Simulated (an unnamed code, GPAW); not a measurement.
# Energy-loss spectra of Sr3SiS (model structure) at finite momentum

Aim: the loss function of Sr3SiS (model structure) against energy and momentum transfer, as electron energy-loss or inelastic X-ray scattering sees it. The structure is a model built here, which may or may not match a known phase. It was built so: All O replaced by S and Sn replaced by Si in the Pm-3m structure of Sr3SnO. The cell is first relaxed with the unnamed code.

Program: GPAW 26.7.0. Level of theory: DFT, PBE, plane-wave PAW (GPAW data sets), scalar-relativistic, RPA, finite momentum transfer. Results are calculated unless marked as measured.

## 1. Starting point

The structure is cubic, space group Pm-3m (No. 221). Conventional cell: a = 5.184 Å, b = 5.184 Å, c = 5.184 Å, α = 90.00°, β = 90.00°, γ = 90.00°. Sr has 2 S at 2.59 Å and 8 Sr at 3.67 Å and 4 Si at 3.67 Å nearest. Nearest to S lie 6 Sr at 2.59 Å. Si has 12 Sr at 3.67 Å nearest. All O replaced by S and Sn replaced by Si in the Pm-3m structure of Sr3SnO. Farther neighbours and most contacts between anions are not listed.

## 2. Relaxation

Spectra hang on bond lengths, so the cell is first brought to its minimum.

This step: DFT, PBE, plane-wave PAW, default files, scalar-relativistic, relaxation (unnamed code).

input.yaml reads:

```yaml
crystal:
  lattice:
    - [5.18416203, 0.0, 0.0]
    - [0.0, 5.18416203, 0.0]
    - [0.0, 0.0, 5.18416203]
  atoms:
    - { symbol: Sr, position: [0.5, 0.5, 0.0] }
    - { symbol: Sr, position: [0.5, 0.0, 0.5] }
    - { symbol: Sr, position: [0.0, 0.5, 0.5] }
    - { symbol: S, position: [0.5, 0.5, 0.5] }
    - { symbol: Si, position: [0.0, 0.0, 0.0] }
kpoints:
  mp_grid: { grid: [5, 5, 5] }
scf:
  occupations: { method: fermi_dirac, width: 0.05 }
hamiltonian:
  xc: pbe
output:
  forces: true
  stress: true
relax:
  f_tol: 0.02
  max_steps: 50
  cell: {}
```

Command:

```bash
dft run input.yaml --threads 1 --pin off --max-ram 4096MiB --backend cpu --events-out ev --progress --plain --runs-dir out
```

Numbers of over 12 decimals in the logs are rounded to 6 here.

The log of the run:

```text
Engine: dft, aarch64-unknown-linux-gnu
Pseudopotentials: kind: paw
Pseudopotential: Sr, paw, valence charge 10, recommended cutoff 420 eV (normal), Sr.paw
Pseudopotential: S, paw, valence charge 6, recommended cutoff 420 eV (normal), S.paw
Pseudopotential: Si, paw, valence charge 4, recommended cutoff 420 eV (normal), Si.paw
Functional definition: PBE
  parameter kappa = 0.804
[...]
cell:  # Å, volume = 174.9918 Å³
    - [5.593358, 0, 0]
    - [0, 5.593358, 0]
    - [0, 0, 5.593358]
  atoms:
    - { symbol: Sr, position: [0.500000, 0.500000, 0] }
    - { symbol: Sr, position: [0.500000, 0, 0.500000] }
    - { symbol: Sr, position: [0, 0.500000, 0.500000] }
    - { symbol: S, position: [0.500000, 0.500000, 0.500000] }
    - { symbol: Si, position: [0, 0, 0] }
[key lines of the parts left out:]
SCF converged after 6 iterations
Free energy (F): -12174.335407 eV
Fermi energy:    6.525588 eV
P = ⅓ Tr σ = 0.0203 GPa (0.203 kbar)
```

Elapsed: 24 s, on 1 thread of Arm Neoverse N1, shared host; peak memory 0.38 GiB.

Relaxation path:

| step | energy less that of the first step (eV) | largest force component (eV/Å) | pressure (GPa) | volume (Å³) |
| --- | --- | --- | --- | --- |
| 1 | 0.0000 | 0.0000 | 12.10 | 139.33 |
| 2 | -0.9605 | 0.0000 | 3.30 | 160.71 |
| 3 | -1.0835 | 0.0000 | 0.87 | 170.50 |
| 4 | -1.0948 | 0.0000 | -0.16 | 175.89 |
| 5 | -1.0953 | 0.0000 | 0.00 | 174.99 |
| 6* | -1.0985 | 0.0000 | 0.02 | 174.99 |

Relaxation steps marked * repeat the geometry before them on a plane-wave basis chosen anew for their cell, so energy and pressure can jump there.

Forces are held to the 48 operations that the run works with; a distortion that breaks them can't arise in this run.

| conventional cell, symmetrised | before | after | change |
| --- | --- | --- | --- |
| a (Å) | 5.184 | 5.593 | +7.9 % |
| b (Å) | 5.184 | 5.593 | +7.9 % |
| c (Å) | 5.184 | 5.593 | +7.9 % |
| volume (Å³/atom) | 27.87 | 35.00 | +25.6 % |

The relaxed structure:

```xyz
5
Lattice="5.5934 0.0000 0.0000 0.0000 5.5934 0.0000 0.0000 0.0000 5.5934" Properties=species:S:1:pos:R:3 pbc="T T T"
Sr    2.7967    2.7967    0.0000
Sr    2.7967    0.0000    2.7967
Sr    0.0000    2.7967    2.7967
S     2.7967    2.7967    2.7967
Si    0.0000    0.0000    0.0000
```

The relaxation ends with a pressure of 0.02 GPa.

## 3. Ground state

The self-consistent density comes first; it also tells whether there is a gap, which decides the occupations and the need for a Drude term.

This step: DFT, PBE, plane-wave PAW (GPAW data sets), scalar-relativistic, ground state (GPAW 26.7.0).

gs.py reads:

```python
from ase import Atoms
from ase.dft.bandgap import bandgap
from gpaw import GPAW, PW, FermiDirac

atoms = Atoms(['Sr', 'Sr', 'Sr', 'S', 'Si'],
              cell=[[5.593357793300, 0.000000000000, 0.000000000000],
                    [0.000000000000, 5.593357793300, 0.000000000000],
                    [0.000000000000, 0.000000000000, 5.593357793300]],
              scaled_positions=[[0.500000000000, 0.500000000000, 0.000000000000],
                                [0.500000000000, 0.000000000000, 0.500000000000],
                                [1.000000000000, 0.500000000000, 0.500000000000],
                                [0.500000000000, 0.500000000000, 0.500000000000],
                                [1.000000000000, 1.000000000000, 1.000000000000]],
              pbc=[True, True, True])
atoms.calc = GPAW(mode=PW(500), xc='PBE', kpts={'size': (4, 4, 4), 'gamma': True},
                  occupations=FermiDirac(0.05), maxiter=150, txt='gs.txt')
print('energy (eV)', atoms.get_potential_energy())
print('Fermi level (eV)', atoms.calc.get_fermi_level())
print('valence electrons', atoms.calc.get_number_of_electrons())
print('gap (eV)', bandgap(atoms.calc, output=None)[0])
print('direct gap (eV)', bandgap(atoms.calc, direct=True, output=None)[0])
atoms.calc.write('gs.gpw')
```

Command:

```bash
OMP_NUM_THREADS=1 python gs.py
```

The log of the run:

```text
__  _  _
 | _ |_)|_||  |
 |__||  | ||/\| - 26.7.0

Versions:
  Python: 3.12.14
  ASE:    3.29.0
  Numpy:  2.5.5
  Scipy:  1.18.1
  Libxc:  7.0.0

Input parameters:
  mode=PW(ecut=500.0),
  kpts=MonkhorstPack(size=(4, 4, 4), gamma=True),
  maxiter=150,
  occupations=Occupations(name='fermi-dirac', width=0.05, fixmagmom=False),
  xc=XC(name='PBE')

Diagonalizing LCAO Hamiltonian
Converting LCAO to pw mode
[...]
| band index |      eig [eV] | occ [0-2] |
|          0 |       -31.488 |     2.000 |
|        ... |               |           |
|         13 |        -1.501 |     2.000 |
|         14 |         1.032 |     2.000 |
[...]
|         21 |         5.036 |     0.242 |
|         22 |         5.036 |     0.242 |

No gap
No difference between direct/indirect transitions

--- standard output ---
energy (eV) -18.264152
Fermi level (eV) 4.936718
valence electrons 40.0
gap (eV) 0.0
direct gap (eV) 0.0
[key lines of the parts left out:]
Converged in 11 steps
Free energy:     -18.266674
dipole moment: (34.187742, -9.729113, -9.729113)  # |e|*Ang
```

Numbers from this step:

* energy: -18.26 eV
* Fermi energy: 4.937 eV
* electrons: 40

There are states at the Fermi level within the smearing, so the occupations stay smeared.

## 4. Bands for the response

The response needs many more empty bands than the density does.

This step: DFT, PBE, plane-wave PAW (GPAW data sets), scalar-relativistic, bands at fixed density (GPAW 26.7.0).

nscf.py reads:

```python
from ase.dft.bandgap import bandgap
from gpaw import GPAW, FermiDirac

calc = GPAW('gs.gpw').fixed_density(kpts={'size': (6, 6, 6), 'gamma': True}, nbands=82, convergence={'bands': 76},
                                    occupations=FermiDirac(0.05), txt='nscf.txt')
print('gap (eV)', bandgap(calc, output=None)[0])
print('direct gap (eV)', bandgap(calc, direct=True, output=None)[0])
print('top band over the Fermi level (eV)', min(calc.get_eigenvalues(kpt=k)[75] for k in range(len(calc.get_ibz_k_points()))) - calc.get_fermi_level())
calc.write('full.gpw', mode='all')
```

Command:

```bash
OMP_NUM_THREADS=1 python nscf.py
```

The log of the run:

```text
Diagonalizing LCAO Hamiltonian
Converting LCAO to pw mode
convergence criteria:
- Maximum integral of absolute [eigenst]ate change: 4e-08 eV^2 / valence electron
maximum number of iterations: 150

SCF iterations
|iter     |      energy | eigst |  dens |
|iter:   1||             | +3.63 |       |
|iter:   2||             | +2.34 |       |
|iter:   3||             | +1.35 |       |
[...]
|iter:  16||             | -6.94 |       |
|iter:  17||             | -7.39 |       |
|iter:  18||             | -7.66c|       |
SCF steps: 18
  __  _  _
 | _ |_)|_||  |
 |__||  | ||/\| - 26.7.0

Versions:
  Python: 3.12.14
  ASE:    3.29.0
  Numpy:  2.5.5
  Scipy:  1.18.1
  Libxc:  7.0.0

Input parameters:
  mode=PW(ecut=500.0),
  convergence={'bands': 76},
  gpts=array([30, 30, 30]),
  kpts=MonkhorstPack(size=(6, 6, 6), gamma=True),
  maxiter=150,
  nbands=82,
  occupations=Occupations(name='fermi-dirac', width=0.05, fixmagmom=False),
  parallel={},
  xc=XC(name='PBE')

--- standard output ---
gap (eV) 0.0
direct gap (eV) 0.0
top band over the Fermi level (eV) 19.057879
```

## 5. Loss at finite momentum

At finite momentum transfer the loss function −Im 1/ε shows plasmons and single-particle transitions.

This step: DFT, PBE, plane-wave PAW (GPAW data sets), scalar-relativistic, RPA, finite momentum transfer (GPAW 26.7.0).

eels.py reads:

```python
import numpy as np
from gpaw.response.df import DielectricFunction

df = DielectricFunction('full.gpw', frequencies={'type': 'nonlinear', 'domega0': 0.03, 'omega2': 8},
                        ecut=60,
                        eta=0.2,
                        nbands=76,
                        txt='df.txt')
for i, q_c in enumerate([[0.1666666667, 0.0000000000, 0.0000000000], [0.3333333333, 0.0000000000, 0.0000000000], [0.5000000000, 0.0000000000, 0.0000000000]]):
    df.get_eels_spectrum(xc='RPA', q_c=np.array(q_c), filename=f'eels_{i}.csv')
```

Command:

```bash
OMP_NUM_THREADS=1 python eels.py
```

The log of the run:

```text
Using integrator: PointIntegrator
NonLinearFrequencyDescriptor(from 0.000 to 57.539 eV, 483 points)
Nonperiodic BCs:  [False False False]
Using integrator: PointIntegrator
NonLinearFrequencyDescriptor(from 0.000 to 57.539 eV, 483 points)
Nonperiodic BCs:  [False False False]
Using integrator: PointIntegrator

Calculating chi0 body with:
    Ground state adapter containing:
    Number of spins: 1
    Number of kpoints: 216
    Number of irreducible kpoints: 20
    Number of completely occupied states: 17
    Number of partially occupied states: 26

    Linear response parametrization:
    q_c: [0.1666666667, 0.0, 0.0]
    Number of frequency points: 483
    Planewave cutoff: 60.0
    Number of bands: 76
    Number of planewaves: 183
    Broadening (eta): 0.2

Integrating chi0 body.

Symmetries of q_c:
    Direct symmetries (Uq -> q): 8
    Indirect symmetries (TUq -> q): 0
In total 8 allowed symmetries.

60 groups of equivalent kpoints. 72.222222% reduction.

Integral kind: spectral function
```

Read-outs, printed or worked out from the files:

* centre of weight of the strongest loss peak in the window: 11.73 eV

The loss function −Im 1/ε(q,E) has structure finer than the step of the table below, so its rows give means over 0.5 eV, whole bins alone (the curve runs from 0 to 19.0 eV). Peaks (eV: height): q = 0.19 Å⁻¹ 6.23: 0.698, 10.45: 1.19, 11.79: 1.59; q = 0.37 Å⁻¹ 10.03: 0.915, 11.56: 1.40; q = 0.56 Å⁻¹ 6.28: 0.676, 10.31: 1.01, 11.63: 1.05.

The momentum lies along (1.00, 0.00, 0.00); shown as far as the bands summed reach, 19 eV; sum at mesh points, not converged in k. The loss function −Im 1/ε(q,E) by energy loss; means over each step:

| energy loss (eV) | q = 0.19 Å⁻¹ | q = 0.37 Å⁻¹ | q = 0.56 Å⁻¹ |
| --- | --- | --- | --- |
| 0.5 | 0.0184 | 0.0109 | 0.00766 |
| 1.0 | 0.0378 | 0.0292 | 0.0240 |
| 1.5 | 0.0550 | 0.0431 | 0.0413 |
| 2.0 | 0.0775 | 0.0619 | 0.0619 |
| 2.5 | 0.0979 | 0.0878 | 0.0865 |
| 3.0 | 0.138 | 0.134 | 0.123 |
| 3.5 | 0.201 | 0.185 | 0.160 |
| 4.0 | 0.247 | 0.200 | 0.174 |
| 4.5 | 0.258 | 0.211 | 0.166 |
| 5.0 | 0.281 | 0.233 | 0.194 |
| 5.5 | 0.372 | 0.332 | 0.299 |
| 6.0 | 0.619 | 0.575 | 0.514 |
| 6.5 | 0.660 | 0.660 | 0.604 |
| 7.0 | 0.603 | 0.627 | 0.560 |
| 7.5 | 0.463 | 0.547 | 0.521 |
| 8.0 | 0.444 | 0.548 | 0.503 |
| 8.5 | 0.516 | 0.533 | 0.564 |
| 9.0 | 0.629 | 0.644 | 0.624 |
| 9.5 | 0.793 | 0.791 | 0.786 |
| 10.0 | 0.971 | 0.892 | 0.919 |
| 10.5 | 1.12 | 0.791 | 0.925 |
| 11.0 | 0.947 | 0.929 | 0.735 |
| 11.5 | 1.41 | 1.36 | 0.963 |
| 12.0 | 1.54 | 1.22 | 0.883 |
| 12.5 | 1.36 | 1.03 | 0.863 |
| 13.0 | 1.05 | 0.957 | 0.870 |
| 13.5 | 0.810 | 0.883 | 0.832 |
| 14.0 | 0.688 | 0.788 | 0.769 |
| 14.5 | 0.572 | 0.604 | 0.594 |
| 15.0 | 0.484 | 0.515 | 0.525 |
| 15.5 | 0.393 | 0.415 | 0.500 |
| 16.0 | 0.308 | 0.343 | 0.429 |
| 16.5 | 0.299 | 0.325 | 0.344 |
| 17.0 | 0.341 | 0.366 | 0.382 |
| 17.5 | 0.373 | 0.378 | 0.377 |
| 18.0 | 0.317 | 0.333 | 0.363 |
| 18.5 | 0.271 | 0.278 | 0.305 |

## 6. Summary of results

```json
{
 "centre of weight of the strongest loss peak in the window (loss at finite momentum, q = 0.19 per Å)": "11.7 eV"
}
```

**Reading.** At q = 0.19 Å⁻¹ the loss function has distinct maxima near 6.2 eV, 10.5 eV, 11.8 eV and 17.6 eV. Loss at finite momentum: the centre of weight of the main loss peak, taken over the points above half height, moves from 11.7 eV at q = 0.19 Å⁻¹ to 11.6 eV at 0.56 Å⁻¹. Heights and fine structure depend on the k-mesh and the broadening typed. The window ends at 19 eV, and stronger loss can lie above it. 

[Machine, clock and banner lines and Python warnings are left out of the logs.]

[Logs are printed without paths, hosts, clocks, repeated set-up lines and the standing remarks that a program may print on its own settings, such as how far it seeks lower states.]

[Hosts, paths, dates, database ids (printed as entryN), source tags and the programs' standing remarks are cut or masked in the printed files.]
